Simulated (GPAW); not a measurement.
# TlBr (Pm-3m): G0W0 on several meshes in GPAW

Wanted: mesh dependence and cost of G0W0 for TlBr (Pm-3m).

Method: PBE and many-body steps on it, plane waves, in GPAW 26.7.0.

## (1) Starting point

The structure is cubic, space group Pm-3m (No. 221). The conventional cell has a = 3.980 Å, b = 3.980 Å, c = 3.980 Å, α = 90.00°, β = 90.00°, γ = 90.00°. Tl has 8 Br at 3.45 Å nearest. Nearest to Br lie 8 Tl at 3.45 Å. Farther neighbours and most contacts between anions are not listed.

Coordinates:

```xyz
2
Lattice="3.9800 0.0000 0.0000 0.0000 3.9800 0.0000 0.0000 0.0000 3.9800" Properties=species:S:1:pos:R:3 pbc="T T T"
Tl    0.0000    0.0000    0.0000
Br    1.9900    1.9900    1.9900
```

The cell and positions come from the Crystallography Open Database and are kept as given unless a step says otherwise. Spin-orbit coupling is left out unless a step names it.

## (2) Empty states on the mesh, 4×4×4 mesh, 947 bands

This step: GPAW 26.7.0; DFT, PBE, plane waves, PAW.

The sums over transitions need many empty states on a uniform mesh; this step solves for them.

Input file run.py:

```python
import json
import numpy as np
from gpaw.mpi import world
from gpaw import GPAW

calc = GPAW('gs.gpw').fixed_density(kpts={'size': (4, 4, 4), 'gamma': True},
    parallel={'domain': 1, 'band': 1},
    txt='nscf.txt')
calc.diagonalize_full_hamiltonian(nbands=947)
calc.write('full.gpw', mode='all')
res = {}
kpts = calc.get_ibz_k_points()
res['kpts'] = kpts
res['eigenvalues'] = [calc.get_eigenvalues(kpt=k) for k in range(len(kpts))]
res['n_electrons'] = calc.get_number_of_electrons()

if world.rank == 0:
    with open('result.json', 'w') as f:
        json.dump(res, f, default=lambda x: x.tolist())
```

The run is started by

```
$ mpirun -n 4 gpaw python run.py
```

Numbers of over 12 decimals in the logs are rounded to 6 here.

Log:

```text
Diagonalizing LCAO Hamiltonian
Converting LCAO to pw mode
convergence criteria:
- Maximum integral of absolute [eigenst]ate change: 4e-08 eV^2 / valence electron
maximum number of iterations: 100

SCF iterations
|iter     |     time |      energy | eigst |  dens |
|iter:   1|  |             | +1.07 |       |
|iter:   2|  |             | +0.19 |       |
|iter:   3|  |             | -0.20 |       |
[...]
|iter:   7|  |             | -5.45 |       |
|iter:   8|  |             | -6.47 |       |
|iter:   9|  |             | -7.52c|       |
SCF steps: 9
  __  _  _
 | _ |_)|_||  |
 |__||  | ||/\| - 26.7.0

Input parameters:
  mode=PW(ecut=450.000000),
  convergence={'density': 1e-06, 'bands': -3},
  gpts=array([20, 20, 20]),
  kpts=MonkhorstPack(size=(4, 4, 4), gamma=True),
  maxiter=100,
  nbands=17,
  occupations=Occupations(name='fermi-dirac', width=0.001, fixmagmom=False),
  parallel={'domain': 1, 'band': 1},
  xc=XC(name='PBE')
Matrix size: 1357x1357
# Writing to full.gpw (mode='all')
  [... matrices ...]

timing:  # [seconds]
  Total: 11.765  # ━━━━━━━━━━━━━━━━━━━━━━━━━━━━━━━━━━━━━━━━━━━━━━━━━━━━━━━━━━
```

Run time: 15 s. Hardware: 4 MPI ranks of Arm Neoverse V2, shared host; peak memory 1.3 GiB; 59 s of CPU time.

Numbers from this step:

| Property | Result |
| --- | --- |
| gap | 1.811 eV |
| k of the valence top | 0.5, 0, 0 |
| k of the conduction bottom | 0.5, 0, 0 |
| least direct gap | 1.811 eV |
| k points computed | 10 |
| lowest point of the top converged band, above the valence top | 339.4476 eV |

On this mesh the gap is 1.811 eV.

## (3) 4×4×4

G0W0 replaces the xc potential by the self-energy, built once from these orbitals. Only a window of levels is corrected, while the sums run over the empty bands that the input names.

This step: G0W0 on PBE, plane waves, PAW.

Input file run.py:

```python
import json
import numpy as np
from gpaw.mpi import world
from gpaw.response.g0w0 import G0W0

gw = G0W0('full.gpw',
    filename='gw',
    kpts=[0, 4],
    bands=(8, 12),
    ecut=105,
    nbands=154,
    integrate_gamma='WS',
    ppa=True)
gw.calculate()
res = {mode: {k: v for k, v in r.items() if k != 'sigma_eskwn'}
       for mode, r in gw.all_results.items()}

if world.rank == 0:
    with open('result.json', 'w') as f:
        json.dump(res, f, default=lambda x: x.tolist())
```

The run is started by

```
$ mpirun -n 4 gpaw python run.py
```

Log:

```text
Using integrator: PointIntegrator
FrequencyGridDescriptor(from 0.000+0.000j to 0.000+27.211j eV, 2 points)
Nonperiodic BCs:  [False False False]
Using integrator: PointIntegrator
FrequencyGridDescriptor(from 0.000+0.000j to 0.000+27.211j eV, 2 points)
Nonperiodic BCs:  [False False False]
  ___  _ _ _
 |   || | | |
 | | || | | |
 |__ ||_____|
 |___|

BZ k-points: Symmetries present (total): 48

  [... matrices ...]
64 k-points: 4 x 4 x 4 Monkhorst-Pack grid + [1/8,1/8,1/8]
10 k-points in the irreducible part of the Brillouin zone
       k-points in crystal coordinates                weights
   0:     0.00000000    0.00000000    0.00000000          1/64
   1:     0.25000000    0.00000000    0.00000000          6/64
   2:     0.25000000    0.25000000    0.00000000         12/64
   3:     0.25000000    0.25000000    0.25000000          8/64
   4:     0.50000000    0.00000000    0.00000000          3/64
   5:     0.50000000    0.25000000    0.00000000         12/64
   6:     0.50000000    0.25000000    0.25000000         12/64
   7:     0.50000000    0.50000000    0.00000000          3/64
   8:     0.50000000    0.50000000    0.25000000          6/64
   9:     0.50000000    0.50000000    0.50000000          1/64

Distributing spins, k-points and bands (1 x 2 x 4) over 4 processes
Number of blocks: 1

Quasi particle states:
k-points (IBZ indices): [0, 4]
Band range: (8, 12)
  [... matrices ...]
Computational parameters:
Plane wave cut-off: 105 eV
Number of bands: 154
Coulomb cutoff: None
Broadening: 0.1 eV

fxc modes: GW
Kernel: RPA
Using Godby-Needs plasmon-pole approximation:
  Fitting energy: i*E0, E0 = 1.000 Hartree
Summing all q:

Calculating screened Coulomb potential
No Coulomb truncation
FrequencyGridDescriptor(from 0.000+0.000j to 0.000+27.211j eV, 2 points)
Removing empty qpoint cache files...

Calculating chi0 body with:
    Ground state adapter containing:
    Number of spins: 1
    Number of kpoints: 64
    Number of irreducible kpoints: 10
    Number of completely occupied states: 10
    Number of partially occupied states: 10
    Occupied states memory: 1.220703125 M / cpu

    Linear response parametrization:
    q_c: [0.0, 0.0, 0.0]
    Number of frequency points: 2
    Planewave cutoff: 105.0
    Number of bands: 154
    Number of planewaves: 171
    Broadening (eta): 1e-06
    comm.size: 4
    kncomm.size: 4
    blockcomm.size: 1

    Memory estimate of potentially large arrays:
        chi0_wGG: 0.892365 M / cpu
Integrating chi0 body.

Symmetries of q_c:
    Direct symmetries (Uq -> q): 48
    Indirect symmetries (TUq -> q): 0
In total 48 allowed symmetries.

  [... matrices ...]
10 groups of equivalent kpoints. 84.375% reduction.

Integral kind: response function
Integrating chi0 head and wings.

Symmetries of q_c:
    Direct symmetries (Uq -> q): 48
    Indirect symmetries (TUq -> q): 0
In total 48 allowed symmetries.

  [... matrices ...]
10 groups of equivalent kpoints. 84.375% reduction.

Integral kind: response function wings

Calculating chi0 body with:
    Ground state adapter containing:
    Number of spins: 1
    Number of kpoints: 64
    Number of irreducible kpoints: 10
    Number of completely occupied states: 10
    Number of partially occupied states: 10
    Occupied states memory: 1.220703125 M / cpu

    Linear response parametrization:
[... the further q-points ...]

Results:
f:      Occupation numbers
eps:     KS-eigenvalues [eV]
vxc:     KS vxc [eV]
exx:     Exact exchange [eV]
sigma:   Self-energies [eV]
dsigma:  Self-energy derivatives
Z:       Renormalization factors
qp:      QP-energies [eV]

k-point 0 (0): (0.000, 0.000, 0.000)                GW
band       f     eps     vxc     exx   sigma  dsigma       Z      qp
                                                                   GW
   8   1.000   1.839 -15.021 -18.730   2.544  -0.278   0.782   0.927
   9   1.000   1.839 -15.021 -18.730   2.544  -0.278   0.782   0.927
  10   0.000  10.163  -9.274  -5.135  -4.031  -0.228   0.815  10.251
  11   0.000  10.163  -9.274  -5.135  -4.031  -0.228   0.815  10.251

k-point 1 (4): (0.500, 0.000, 0.000)                GW
band       f     eps     vxc     exx   sigma  dsigma       Z      qp
                                                                   GW
   8   1.000   2.341 -16.115 -19.673   2.479  -0.275   0.785   1.493
   9   1.000   3.171 -16.654 -18.881   1.347  -0.250   0.800   2.468
  10   0.000   4.983 -10.224  -6.880  -3.113  -0.208   0.828   5.173
  11   0.000   8.878 -11.053  -6.604  -3.818  -0.223   0.818   9.394
```

Wall time 29 s (4 MPI ranks); peak memory 1.2 GiB.

This step gave:

```
G0W0 gap on the points computed              : 2.706 eV
least direct G0W0 gap on the computed points : 2.706 eV
Z at the valence top                         : 0.8001
Z at the conduction bottom                   : 0.8276
starting gap on the mesh                     : 1.811 eV
k of the valence top                         : 0.5, 0, 0
k of the conduction bottom                   : 0.5, 0, 0
```

The gap on the mesh goes from 1.81 eV to 2.71 eV, a correction of +0.89 eV.

## (4) Empty states on the mesh, 6×6×6 mesh, 164 bands

This step: DFT, PBE, plane waves, PAW.

Input file run.py:

```python
import json
import numpy as np
from gpaw.mpi import world
from gpaw import GPAW

calc = GPAW('gs.gpw').fixed_density(kpts={'size': (6, 6, 6), 'gamma': True},
    parallel={'domain': 1, 'band': 1},
    txt='nscf.txt')
calc.diagonalize_full_hamiltonian(nbands=164)
calc.write('full.gpw', mode='all')
res = {}
kpts = calc.get_ibz_k_points()
res['kpts'] = kpts
res['eigenvalues'] = [calc.get_eigenvalues(kpt=k) for k in range(len(kpts))]
res['n_electrons'] = calc.get_number_of_electrons()

if world.rank == 0:
    with open('result.json', 'w') as f:
        json.dump(res, f, default=lambda x: x.tolist())
```

The run is started by

```
$ mpirun -n 4 gpaw python run.py
```

Log:

```text
Diagonalizing LCAO Hamiltonian
Converting LCAO to pw mode
convergence criteria:
- Maximum integral of absolute [eigenst]ate change: 4e-08 eV^2 / valence electron
maximum number of iterations: 100

SCF iterations
|iter     |     time |      energy | eigst |  dens |
|iter:   1|  |             | +1.05 |       |
|iter:   2|  |             | +0.38 |       |
|iter:   3|  |             | -0.43 |       |
[...]
|iter:   7|  |             | -5.74 |       |
|iter:   8|  |             | -6.77 |       |
|iter:   9|  |             | -7.68c|       |
SCF steps: 9
  __  _  _
 | _ |_)|_||  |
 |__||  | ||/\| - 26.7.0

Input parameters:
  mode=PW(ecut=450.000000),
  convergence={'density': 1e-06, 'bands': -3},
  gpts=array([20, 20, 20]),
  kpts=MonkhorstPack(size=(6, 6, 6), gamma=True),
  maxiter=100,
  nbands=17,
  occupations=Occupations(name='fermi-dirac', width=0.001, fixmagmom=False),
  parallel={'domain': 1, 'band': 1},
  xc=XC(name='PBE')
Matrix size: 1366x1366
# Writing to full.gpw (mode='all')
  [... matrices ...]

timing:  # [seconds]
  Total: 11.594  # ━━━━━━━━━━━━━━━━━━━━━━━━━━━━━━━━━━━━━━━━━━━━━━━━━━━━━━━━━━
```

Elapsed: 15 s, on 4 MPI ranks; peak memory 1.5 GiB; 60 s of CPU time.

Numbers from this step:

```yaml
gap: 1.811 eV
k_of_the_valence_top: 0.5, 0, 0
k_of_the_conduction_bottom: 0.5, 0, 0
least_direct_gap: 1.811 eV
k_points_computed: 20
lowest_point_of_the_top_converged_band_above_the_valence_top: 94.3706 eV
```

On this mesh the gap is 1.811 eV.

## (5) 6×6×6

This step: G0W0 on PBE, plane waves, PAW.

Input file run.py:

```python
import json
import numpy as np
from gpaw.mpi import world
from gpaw.response.g0w0 import G0W0

gw = G0W0('full.gpw',
    filename='gw',
    kpts=[0, 10],
    bands=(8, 12),
    ecut=105,
    nbands=154,
    integrate_gamma='WS',
    ppa=True)
gw.calculate()
res = {mode: {k: v for k, v in r.items() if k != 'sigma_eskwn'}
       for mode, r in gw.all_results.items()}

if world.rank == 0:
    with open('result.json', 'w') as f:
        json.dump(res, f, default=lambda x: x.tolist())
```

The run is started by

```
$ mpirun -n 4 gpaw python run.py
```

Log:

```text
Using integrator: PointIntegrator
FrequencyGridDescriptor(from 0.000+0.000j to 0.000+27.211j eV, 2 points)
Nonperiodic BCs:  [False False False]
Using integrator: PointIntegrator
FrequencyGridDescriptor(from 0.000+0.000j to 0.000+27.211j eV, 2 points)
Nonperiodic BCs:  [False False False]
  ___  _ _ _
 |   || | | |
 | | || | | |
 |__ ||_____|
 |___|

BZ k-points: Symmetries present (total): 48

  [... matrices ...]
216 k-points: 6 x 6 x 6 Monkhorst-Pack grid + [1/12,1/12,1/12]
20 k-points in the irreducible part of the Brillouin zone
       k-points in crystal coordinates                weights
   0:     0.00000000    0.00000000    0.00000000          1/216
   1:     0.16666667    0.00000000    0.00000000          6/216
   2:     0.16666667    0.16666667    0.00000000         12/216
[...]
9:     0.33333333    0.33333333    0.33333333          8/216
          ...
  19:     0.50000000    0.50000000    0.50000000          1/216

Distributing spins, k-points and bands (1 x 2 x 4) over 4 processes
Number of blocks: 1

Quasi particle states:
k-points (IBZ indices): [0, 10]
Band range: (8, 12)
  [... matrices ...]
Computational parameters:
Plane wave cut-off: 105 eV
Number of bands: 154
Coulomb cutoff: None
Broadening: 0.1 eV

fxc modes: GW
Kernel: RPA
Using Godby-Needs plasmon-pole approximation:
  Fitting energy: i*E0, E0 = 1.000 Hartree
Summing all q:

Calculating screened Coulomb potential
No Coulomb truncation
FrequencyGridDescriptor(from 0.000+0.000j to 0.000+27.211j eV, 2 points)
Removing empty qpoint cache files...

Calculating chi0 body with:
    Ground state adapter containing:
    Number of spins: 1
    Number of kpoints: 216
    Number of irreducible kpoints: 20
    Number of completely occupied states: 10
[...]
Number of frequency points: 2
    Planewave cutoff: 105.0
    Number of bands: 154
    Number of planewaves: 171
    Broadening (eta): 1e-06
    comm.size: 4
    kncomm.size: 4
    blockcomm.size: 1

    Memory estimate of potentially large arrays:
        chi0_wGG: 0.892365 M / cpu
Integrating chi0 body.

Symmetries of q_c:
    Direct symmetries (Uq -> q): 48
    Indirect symmetries (TUq -> q): 0
In total 48 allowed symmetries.

  [... matrices ...]
20 groups of equivalent kpoints. 90.740741% reduction.

Integral kind: response function
Integrating chi0 head and wings.

Symmetries of q_c:
    Direct symmetries (Uq -> q): 48
    Indirect symmetries (TUq -> q): 0
In total 48 allowed symmetries.

  [... matrices ...]
20 groups of equivalent kpoints. 90.740741% reduction.

Integral kind: response function wings

Calculating chi0 body with:
    Ground state adapter containing:
    Number of spins: 1
    Number of kpoints: 216
    Number of irreducible kpoints: 20
    Number of completely occupied states: 10
    Number of partially occupied states: 10
[... the further q-points ...]

Results:
f:      Occupation numbers
eps:     KS-eigenvalues [eV]
vxc:     KS vxc [eV]
exx:     Exact exchange [eV]
sigma:   Self-energies [eV]
dsigma:  Self-energy derivatives
Z:       Renormalization factors
qp:      QP-energies [eV]

k-point 0 (0): (0.000, 0.000, 0.000)                GW
band       f     eps     vxc     exx   sigma  dsigma       Z      qp
                                                                   GW
   8   1.000   1.839 -15.021 -18.713   2.521  -0.278   0.782   0.922
   9   1.000   1.839 -15.021 -18.713   2.521  -0.278   0.782   0.922
  10   0.000  10.163  -9.274  -5.143  -3.997  -0.210   0.827  10.273
[...]
k-point 1 (10): (0.500, 0.000, 0.000)                GW
band       f     eps     vxc     exx   sigma  dsigma       Z      qp
                                                                   GW
[...]
10   0.000   4.983 -10.224  -6.960  -3.027  -0.205   0.830   5.179
  11   0.000   8.878 -11.053  -6.606  -3.799  -0.216   0.823   9.410
```

Run time: 1.8 min. Hardware: 4 MPI ranks; peak memory 1.3 GiB.

Numbers from this step:

* G0W0 gap on the points computed: 2.720 eV
* least direct G0W0 gap on the computed points: 2.720 eV
* Z at the valence top: 0.8010
* Z at the conduction bottom: 0.8300
* starting gap on the mesh: 1.811 eV
* k of the valence top: 0.5, 0, 0
* k of the conduction bottom: 0.5, 0, 0

Against G0W0 in GPAW (4×4×4 mesh, 154 bands, screening to 105 eV, Godby-Needs plasmon pole), the gap moves by +0.015 eV.

## (6) Side by side

Times are wall times on 4 MPI ranks of Arm Neoverse V2, shared host, good to a factor of about two.

| run | mesh | bands | screening cutoff (eV) | DFT gap (eV) | gap on the mesh (eV) | direct (eV) | time |
| --- | --- | --- | --- | --- | --- | --- | --- |
| 4×4×4 | 4×4×4 | 154 | 105 | 1.811 | 2.706 | 2.706 | 29 s |
| 6×6×6 | 6×6×6 | 154 | 105 | 1.811 | 2.720 | 2.720 | 1.8 min |

## (7) What came out

```
4×4×4        : 2.706 eV
6×6×6        : 2.720 eV
known limits : not at the basis limit; no spin-orbit coupling; coarse k mesh
```

What this shows: 6×6×6: +0.015 eV against 4×4×4. Bands and cutoff are finite, so the gap is not at the basis limit. The miss can reach some tenths of an eV and take either sign; the mesh is an error of its own. These stock PAW sets were not made for GW; the filled d or f shell of Br lies in the frozen core, which bears on start and correction. In the G0W0 runs levels were corrected at 2 k points alone, so a gap called «on the mesh» is the least over those, and an edge elsewhere would be missed. The 4×4×4 mesh is coarse for this cell, which bears on the long-range parts of exchange and screening. Where an edge is built on 6p states of lead, bismuth or thallium, scalar-relativistic gaps usually stand too wide, by a few tenths to over one eV. The many-body steps are scalar-relativistic: spin-orbit coupling is not in them.

[Paths, hosts, dates, memory and timing lines, banners, echoed tables and standing remarks are left out of the program output.]

[Logs are printed without paths, hosts, clocks, repeated set-up lines and the standing remarks that a program may print on its own settings, such as how far it seeks lower states.]

[Runs of the session that timed out or met a known fault of the program may be left out.]

[Hosts, paths, dates, database ids (printed as entryN), source tags and the programs' standing remarks are cut or masked in the printed files.]
